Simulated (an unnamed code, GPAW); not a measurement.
SiC (P6_3mc):

```
Si C
1.0
     3.07600    0.00000    0.00000
    -1.53800    2.66389    0.00000
     0.00000    0.00000    5.04800
Si C
2 2
Cartesian
  1.5380 0.8880 2.5240
  0.0000 1.7759 0.0000
  1.5380 0.8880 4.4675
  0.0000 1.7759 1.9435
```

**Question.** How large are the leading components of χ(2) far below the gap, by density functional theory with PBE, without spin-orbit coupling?

**Answer.** By program:

| component | GPAW, PBE, without local fields, mesh 10×10×6 (pm/V) | unnamed code, PBE, with local fields (pm/V) |
| --- | --- | --- |
| xxz | 13.2 | 12.2 |
| yyz | - | 12.2 |
| zxx | 13.0 | - |
| zzz | 9.6 | 3.2 |

Sizes are given without sign; a dash marks a component that a run didn't give. The space group P6_3mc has no centre of inversion. The columns differ in physics, since local fields as a rule lower χ(2), and sums over mesh points converge slowly, so differences of tens of per cent are common.

Measured cost of this study's runs, whether or not they are used above (PBE, SiC, 4 atoms), on shared hosts:

| program | run | k-mesh | cutoff | hardware | wall time |
| --- | --- | --- | --- | --- | --- |
| unnamed code | SCF and bands | 8×8×5 | 420 eV | 4 threads of Arm Neoverse V2 | 0.96 s |
| unnamed code | dielectric response | 8×8×5 | 420 eV | 4 threads of Arm Neoverse V2 | 1.7 min |

Each time is that of one step. Some steps read the files of earlier runs, which need not all be listed here.

[Logs are printed without paths, hosts, clocks, repeated set-up lines and the standing remarks that a program may print on its own settings, such as how far it seeks lower states.]
